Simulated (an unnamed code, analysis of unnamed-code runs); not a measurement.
## Moving an added electron between Cr sites in CrPO4 (Cmcm)

Aim: the energy barrier that a trapped electron meets when it moves from one Cr atom to another one nearby in CrPO4 (Cmcm). The model is a cell of 96 host atoms.

Program: the unnamed code. Level of theory: plane-wave PAW DFT, PBEsol+U; relaxation of all atoms of a supercell at fixed charge in a uniform background; PAW set soft_1. Results are calculated unless marked as measured.

**1. Starting point**

The cell holds 96 atoms: 16 Cr, 16 P and 64 O. Cell: a = 11.205 Å, b = 11.205 Å, c = 11.205 Å, α = 124.9°, β = 91.8°, γ = 113.3°. It derives from CrPO4 (space group Cmcm). Nearest the centre at fractional (0.500, 0.250, 0.250): P27 at 1.94 Å, P21 at 1.94 Å, O69 at 1.99 Å, O83 at 1.99 Å, O53 at 2.01 Å, O59 at 2.01 Å, O45 at 2.01 Å, O35 at 2.01 Å.

Hubbard terms: Cr d 4.5 eV. They were chosen, not fitted, to curb self-interaction in the shells named, the trial site's among them. The two sites are Cr14 and Cr13. The cell's shortest repeat is 10.4 Å. The host's moments were started antiferromagnetic in the unit cell, high spin; both sites carry the same spin direction.

**2. The cell without the carrier**

The neutral cell is relaxed first, from small random displacements, so that bond lengths and moments with the carrier can be set beside those of a relaxed cell without it.

Contents of neutral.relax/input.yaml:

```yaml
crystal:
  lattice:
    - [-5.17847984, 7.79716018, 6.16009111]
    - [5.17847984, -7.79716015, 6.16009108]
    - [5.17847984, 7.79716015, -6.16009108]
  atoms:
    - { symbol: Cr, position: [0.0, 0.0, 0.0], spin: 3.0 }
    - { symbol: Cr, position: [0.0, 0.5, 0.5], spin: 3.0 }
    - { symbol: Cr, position: [0.25, 0.25, 0.5], spin: 3.0 }
    - { symbol: Cr, position: [0.25, 0.75, 0.0], spin: 3.0 }
[... 2 atom lines left out ...]
    - { symbol: Cr, position: [0.75, 0.25, 0.0], spin: 3.0 }
    - { symbol: Cr, position: [0.75, 0.75, 0.5], spin: 3.0 }
[... 2 atom lines left out ...]
    - { symbol: Cr, position: [0.25, 0.25, 0.0], spin: -3.0 }
[... 1 atom line left out ...]
    - { symbol: Cr, position: [0.5, 0.0, 0.0], spin: -3.0 }
    - { symbol: Cr, position: [0.5, 0.5, 0.5], spin: -3.0 }
    - { symbol: Cr, position: [0.75, 0.25, 0.5], spin: -3.0 }
[... 5 atom lines left out ...]
    - { symbol: P, position: [0.549601, 0.375, 0.174601] }
[... 1 atom line left out ...]
    - { symbol: P, position: [0.799601, 0.125, 0.174601] }
    - { symbol: P, position: [0.799601, 0.625, 0.674601] }
    - { symbol: P, position: [0.200399, 0.375, 0.325399] }
    - { symbol: P, position: [0.200399, 0.875, 0.825399] }
    - { symbol: P, position: [0.450399, 0.125, 0.325399] }
[... 5 atom lines left out ...]
    - { symbol: O, position: [0.139811, 0.251738, 0.141549] }
[... 1 atom line left out ...]
    - { symbol: O, position: [0.389811, 0.001738, 0.141549] }
    - { symbol: O, position: [0.389811, 0.501738, 0.641549] }
    - { symbol: O, position: [0.639811, 0.251738, 0.641549] }
[... 5 atom lines left out ...]
    - { symbol: O, position: [0.360189, 0.248262, 0.858451] }
[... 1 atom line left out ...]
    - { symbol: O, position: [0.610189, 0.498262, 0.358451] }
    - { symbol: O, position: [0.610189, 0.998262, 0.858451] }
    - { symbol: O, position: [0.860189, 0.248262, 0.358451] }
[... 4 atom lines left out ...]
    - { symbol: O, position: [0.360189, 0.501738, 0.111928] }
    - { symbol: O, position: [0.610189, 0.251738, 0.111928] }
    - { symbol: O, position: [0.610189, 0.751738, 0.611928] }
[... 1 atom line left out ...]
    - { symbol: O, position: [0.860189, 0.501738, 0.611928] }
[... 1 atom line left out ...]
    - { symbol: O, position: [0.139811, 0.998262, 0.888072] }
    - { symbol: O, position: [0.389811, 0.248262, 0.388072] }
    - { symbol: O, position: [0.389811, 0.748262, 0.888072] }
[... 1 atom line left out ...]
    - { symbol: O, position: [0.639811, 0.998262, 0.388072] }
[... 4 atom lines left out ...]
    - { symbol: O, position: [0.355892, 0.479177, 0.376715] }
    - { symbol: O, position: [0.355892, 0.979177, 0.876715] }
    - { symbol: O, position: [0.605892, 0.229177, 0.376715] }
[... 4 atom lines left out ...]
    - { symbol: O, position: [0.102461, 0.979177, 0.123285] }
    - { symbol: O, position: [0.352461, 0.229177, 0.623285] }
[... 1 atom line left out ...]
    - { symbol: O, position: [0.602461, 0.479177, 0.123285] }
[... 1 atom line left out ...]
    - { symbol: O, position: [0.852461, 0.229177, 0.123285] }
    - { symbol: O, position: [0.852461, 0.729177, 0.623285] }
[... 2 atom lines left out ...]
    - { symbol: O, position: [0.394108, 0.270823, 0.123285] }
[... 1 atom line left out ...]
    - { symbol: O, position: [0.644108, 0.020823, 0.123285] }
    - { symbol: O, position: [0.644108, 0.520823, 0.623285] }
[... 2 atom lines left out ...]
    - { symbol: O, position: [0.147539, 0.270823, 0.376715] }
    - { symbol: O, position: [0.147539, 0.770823, 0.876715] }
    - { symbol: O, position: [0.397539, 0.020823, 0.376715] }
[... 4 atom lines left out ...]
    - { symbol: O, position: [0.897539, 0.520823, 0.376715] }
basis:
  ecutwfc: 420
  xc_grid: 2
hamiltonian:
  xc: pbesol
  hubbard:
    sites: [{ species: Cr, l: d, u_eff: 4.5 }]
    projectors: ortho-atomic
  pseudopotentials: { kind: paw, paw: { folder: soft_1 }, xc_functional: pbe }
kpoints:
  mp_grid: { grid: [1, 1, 1] }
magnetization:
  spin_polarized: true
  initial_magnetization: 0
  spin_locking: { lock_magnetization: hard }
scf:
  occupations: { method: fermi_dirac, width: 0.01 }
  max_iter: 120
  lower_state_search: "off"
output:
  forces: true
relax:
  f_tol: 0.02
  max_steps: 70
  random_displacement: { amplitude: 0.04, seed: 1625 }
checkpoint:
  write: "../neutral.relax.run"
  compress: false
  write_wavefunctions: true
  write_every: 100000
```

Command:

```bash
> dft run input.yaml --threads 4 --pin off --max-ram 17899MiB --backend cpu --events-out ev --progress --plain --runs-dir out
```

Numbers of over 12 decimals in the logs are rounded to 6 here.

Output:

```text
[... repeated set-up lines and file paths are left out, and long positions are rounded to six places ...]
Engine: dft, aarch64-unknown-linux-gnu
Pseudopotentials: kind: paw
Pseudopotential: Cr, paw, valence charge 14, recommended cutoff 420 eV (normal), soft_1/Cr.paw
Pseudopotential: P, paw, valence charge 5, recommended cutoff 420 eV (normal), soft_1/P.paw
Pseudopotential: O, paw, valence charge 6, recommended cutoff 420 eV (normal), soft_1/O.paw
Functional definition: PBEsol
  exchange = pbesol_x
  correlation = pbesol_c
Crystal: 96 atoms, lattice volume = 994.915 Å³
Basis set: ecut = 420 eV, 19443 PW (Γ), exchange–correlation on 150×150×150 points (8 copies of the dense FFT grid, shifted against one another)
Bands: 440, of which v1, the nominal top of the filled ones, is band 344 counted from 1 (343 counted from 0)
Symmetry: 1 space group operations
k-points: 1
Non-local potential: Cr, projectors of the file, l = 0: 3, l = 1: 2, l = 2: 3, l = 3: 1
Non-local potential: P, projectors of the file, l = 0: 2, l = 1: 2, l = 2: 1
Non-local potential: O, projectors of the file, l = 0: 2, l = 1: 2, l = 2: 1
PAW form: soft (Blöchl's): semilocal exchange-correlation on the pseudo side does not see the compensation charge
PAW frozen core: Cr, regenerated for the run's functional, and the local potential with it (the file was generated under x = pbe(κ = 0.804, μ = 0.219515), c = pbe(β = 0.066725))
PAW frozen core: P, regenerated for the run's functional, and the local potential with it (the file was generated under x = pbe(κ = 0.804, μ = 0.219515), c = pbe(β = 0.066725))
[...]
[... 7 atoms left out ...]
  atom  53  O     -0.00012014     0.00011533     0.00046183
  [... 5 atoms left out ...]
  atom  59  O      0.00074323    -0.00086448     0.00013795
  [... 9 atoms left out ...]
  atom  69  O     -0.00008937    -0.00030921    -0.00128066
[...]
atom  83  O     -0.00029901     0.00086654     0.00063267
[...]
max |Σ_I F_I| component: 5.18e-5 eV/Å
--- Band table (eV) ---
  k-point 0 ↑: bands = ["-65.5318", "-65.5318", "-65.5316", "-65.5315", [... 432 left out ...] "16.8811", "16.8811", "16.8914", "16.8917"]
  k-point 0 ↓: bands = ["-65.5317", "-65.5315", "-65.5315", "-65.5313", [... 432 left out ...] "16.8810", "16.8811", "16.8914", "16.8915"]
Occupation matrices written to <dir>
--- Relaxed structure (5 steps of the walk, 5 accepted, 0 SCFs on fresh bases) ---
  F+E_penalty+E_count = -101324.51193845 eV   max|allowed force component| = 1.697e-3 eV/Å
  atoms:
    - { symbol: Cr, position: [0.000507, 0.000487, 0.000530] }
    - { symbol: Cr, position: [0.000505, 0.500480, 0.500537] }
[...]
- { symbol: Cr, position: [0.500506, 0.000495, 0.000558] }
    - { symbol: Cr, position: [0.500501, 0.500484, 0.500544] }
[...]
- { symbol: P, position: [0.550207, 0.375506, 0.175236] }
[...]
- { symbol: P, position: [0.450828, 0.125499, 0.325869] }
[...]
- { symbol: O, position: [0.390165, 0.002377, 0.142086] }
[...]
- { symbol: O, position: [0.610856, 0.498608, 0.359021] }
[...]
- { symbol: O, position: [0.610857, 0.252372, 0.112780] }
    [... 5 atoms left out ...]
    - { symbol: O, position: [0.390156, 0.248608, 0.388315] }
    [... 9 atoms left out ...]
    - { symbol: O, position: [0.606264, 0.229668, 0.377144] }
    [... 13 atoms left out ...]
    - { symbol: O, position: [0.394768, 0.271361, 0.123956] }
    [... 13 atoms left out ...]
[key lines of the parts left out:]
SCF converged after 7 iterations
Magnetization: 0.0000 μB (344.0000 up, 344.0000 down)
Free energy (F): -101324.511938 eV
Fermi energy:    8.387185 (↑ 8.387146, ↓ 8.387225) eV
```

Wall time 2.4 min (4 threads of Arm Neoverse V1, shared host); peak memory 2.7 GiB; 9.2 min of CPU time.

The largest displacement from an ideal site is 0.003 Å.

[end of part 1 of 3]

[Logs are printed without paths, hosts, clocks, repeated set-up lines and the standing remarks that a program may print on its own settings, such as how far it seeks lower states.]

[Hosts, paths, dates, database ids (printed as entryN), source tags and the programs' standing remarks are cut or masked in the printed files.]
